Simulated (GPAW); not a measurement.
**LiF (Griceite): changed settings of a GW run in GPAW**

What do changed inputs do to GW on LiF (Griceite)?

Method: PBE and many-body steps on it, plane waves, in GPAW 26.7.0.

**1. Set-up**

It takes space group Fm-3m (No. 225, cubic). Conventional cell: a = 4.028 Å, b = 4.028 Å, c = 4.028 Å, α = 90.00°, β = 90.00°, γ = 90.00°. Nearest to Li lie 6 F at 2.01 Å. F has 6 Li at 2.01 Å nearest. Farther neighbours and most contacts between anions are not listed.

Structure file:

```cif
data_structure
_symmetry_space_group_name_H-M 'P 1'
_symmetry_Int_Tables_number 1
_cell_length_a 2.8482
_cell_length_b 2.8482
_cell_length_c 2.8482
_cell_angle_alpha 60.000
_cell_angle_beta 60.000
_cell_angle_gamma 60.000
_cell_volume 16.34
loop_
_atom_site_label
_atom_site_type_symbol
_atom_site_fract_x
_atom_site_fract_y
_atom_site_fract_z
_atom_site_occupancy
Li1 Li 0.00000 0.00000 0.00000 1
F2 F 0.50000 0.50000 0.50000 1
```

The cell and positions come from the Crystallography Open Database and are kept as given unless a step says otherwise.

**2. Base**

This step: GPAW 26.7.0; G0W0 on PBE, plane waves, PAW.

Now the one-shot GW correction: screening in the RPA, then the self-energy of the levels asked for.

The input, run.py:

```python
import json
import numpy as np
from gpaw.mpi import world
from gpaw.response.g0w0 import G0W0

gw = G0W0('full.gpw',
    filename='gw',
    kpts=[0],
    bands=(2, 6),
    ecut=105,
    nbands=39,
    integrate_gamma='WS',
    ppa=True)
gw.calculate()
res = {mode: {k: v for k, v in r.items() if k != 'sigma_eskwn'}
       for mode, r in gw.all_results.items()}

if world.rank == 0:
    with open('result.json', 'w') as f:
        json.dump(res, f, default=lambda x: x.tolist())
```

Launch:

```bash
> mpirun -n 4 gpaw python run.py
```

Numbers of over 12 decimals in the logs are rounded to 6 here.

The log of the run:

```text
Using integrator: PointIntegrator
FrequencyGridDescriptor(from 0.000+0.000j to 0.000+27.211j eV, 2 points)
Nonperiodic BCs:  [False False False]
Using integrator: PointIntegrator
FrequencyGridDescriptor(from 0.000+0.000j to 0.000+27.211j eV, 2 points)
Nonperiodic BCs:  [False False False]
  ___  _ _ _
 |   || | | |
 | | || | | |
 |__ ||_____|
 |___|

BZ k-points: Symmetries present (total): 48

  [... matrices ...]
512 k-points: 8 x 8 x 8 Monkhorst-Pack grid + [1/16,1/16,1/16]
29 k-points in the irreducible part of the Brillouin zone
       k-points in crystal coordinates                weights
   0:     0.00000000    0.00000000    0.00000000          1/512
   1:     0.12500000    0.12500000    0.00000000          6/512
   2:     0.12500000    0.12500000    0.12500000          8/512
   3:     0.25000000    0.12500000    0.12500000         12/512
   4:     0.25000000    0.25000000    0.00000000          6/512
   5:     0.25000000    0.25000000    0.12500000         24/512
   6:     0.25000000    0.25000000    0.25000000          8/512
   7:     0.37500000    0.25000000   -0.37500000         24/512
   8:     0.37500000    0.25000000    0.12500000         24/512
   9:     0.37500000    0.25000000    0.25000000         24/512
          ...
  28:     0.50000000    0.50000000    0.50000000          4/512

Distributing spins, k-points and bands (1 x 1 x 4) over 4 processes
Number of blocks: 1

Quasi particle states:
k-points (IBZ indices): [0]
Band range: (2, 6)
  [... matrices ...]
Computational parameters:
Plane wave cut-off: 105 eV
Number of bands: 39
Coulomb cutoff: None
Broadening: 0.1 eV

fxc modes: GW
Kernel: RPA
Using Godby-Needs plasmon-pole approximation:
  Fitting energy: i*E0, E0 = 1.000 Hartree
Summing all q:

Calculating screened Coulomb potential
No Coulomb truncation
FrequencyGridDescriptor(from 0.000+0.000j to 0.000+27.211j eV, 2 points)
Removing empty qpoint cache files...

Calculating chi0 body with:
    Ground state adapter containing:
    Number of spins: 1
    Number of kpoints: 512
    Number of irreducible kpoints: 29
    Number of completely occupied states: 4
    Number of partially occupied states: 4
    Occupied states memory: 0.35595703125 M / cpu

    Linear response parametrization:
    q_c: [0.0, 0.0, 0.0]
    Number of frequency points: 2
    Planewave cutoff: 105.0
    Number of bands: 39
    Number of planewaves: 51
    Broadening (eta): 1e-06
    comm.size: 4
    kncomm.size: 4
    blockcomm.size: 1

    Memory estimate of potentially large arrays:
        chi0_wGG: 0.079376 M / cpu
Integrating chi0 body.

Symmetries of q_c:
    Direct symmetries (Uq -> q): 48
    Indirect symmetries (TUq -> q): 0
In total 48 allowed symmetries.

  [... matrices ...]
29 groups of equivalent kpoints. 94.3359375% reduction.

Integral kind: response function
Integrating chi0 head and wings.

Symmetries of q_c:
    Direct symmetries (Uq -> q): 48
    Indirect symmetries (TUq -> q): 0
In total 48 allowed symmetries.

  [... matrices ...]
29 groups of equivalent kpoints. 94.3359375% reduction.

Integral kind: response function wings

Calculating chi0 body with:
    Ground state adapter containing:
    Number of spins: 1
    Number of kpoints: 512
    Number of irreducible kpoints: 29
    Number of completely occupied states: 4
    Number of partially occupied states: 4
    Occupied states memory: 0.35595703125 M / cpu

[... the further q-points ...]

Results:
f:      Occupation numbers
eps:     KS-eigenvalues [eV]
vxc:     KS vxc [eV]
exx:     Exact exchange [eV]
sigma:   Self-energies [eV]
dsigma:  Self-energy derivatives
Z:       Renormalization factors
qp:      QP-energies [eV]

k-point 0 (0): (0.000, 0.000, 0.000)                GW
band       f     eps     vxc     exx   sigma  dsigma       Z      qp
                                                                   GW
   2   1.000  -0.676 -24.228 -31.855   4.690  -0.211   0.825  -3.100
   3   1.000  -0.676 -24.228 -31.855   4.690  -0.211   0.825  -3.100
   4   0.000   8.393 -12.400  -7.510  -2.998  -0.120   0.893  10.083
   5   0.000  23.528  -9.361  -2.968  -3.749  -0.145   0.874  25.838
```

It took 35 s on 4 MPI ranks of AMD EPYC 9R14 (Zen 4), shared host; peak memory 1 GiB; 2.3 min of CPU time.

This step gave:

| Property | Result |
| --- | --- |
| G0W0 gap on the points computed | 13.18 eV |
| least direct G0W0 gap on the computed points | 13.18 eV |
| Z at the valence top | 0.8255 |
| Z at the conduction bottom | 0.8928 |
| starting gap on the mesh | 9.070 eV |
| k of the valence top | 0, 0, 0 |
| k of the conduction bottom | 0, 0, 0 |

The gap on the mesh goes from 9.07 eV to 13.18 eV, a correction of +4.11 eV.

**3. Point off the mesh**

run.py, as its differences from that of step 2:

```diff
@@ -7,6 +7,6 @@
     filename='gw',
-    kpts=[0],
+    kpts=[[0.137, 0.291, 0]],
     bands=(2, 6),
-    ecut=105,
-    nbands=39,
+    ecut=140,
+    nbands=61,
     integrate_gamma='WS',
```

Launch:

```bash
> mpirun -n 4 gpaw python run.py
```

The log of the run:

```text

--- the script ended with ---
ValueError: Could not find k-point: [0.137, 0.291, 0]
```

Run time: 13 s. Hardware: 4 MPI ranks; peak memory 0.56 GiB.

The run stopped with an error after 13 s.

The program's words: ValueError: Could not find k-point: [0.137, 0.291, 0]

The fault put into this input: point off the mesh.

**4. The runs together**

Times are wall times on 4 MPI ranks of AMD EPYC 9R14 (Zen 4), shared host, good to a factor of about two.

| run | mesh | bands | screening cutoff (eV) | DFT gap (eV) | gap on the mesh (eV) | direct (eV) | time |
| --- | --- | --- | --- | --- | --- | --- | --- |
| base | 8×8×8 | 39 | 105 | 9.070 | 13.184 | 13.184 | 35 s |

**5. What came out**

| Quantity | Value |
| --- | --- |
| base | 13.184 eV |
| known limits | not at the basis limit |

What this shows: Bands and cutoff are finite, so the gap is not at the basis limit. The miss can reach some tenths of an eV and take either sign; the mesh is an error of its own. These stock PAW sets were not made for GW. In the G0W0 run levels were corrected at 1 k point alone, so a gap called «on the mesh» is the least over those, and an edge elsewhere would be missed.

[Paths, hosts, dates, memory and timing lines, banners, echoed tables and standing remarks are left out of the program output.]

[Logs are printed without paths, hosts, clocks, repeated set-up lines and the standing remarks that a program may print on its own settings, such as how far it seeks lower states.]

[Runs of the session that timed out or met a known fault of the program may be left out.]

[Hosts, paths, dates, database ids (printed as entryN), source tags and the programs' standing remarks are cut or masked in the printed files.]
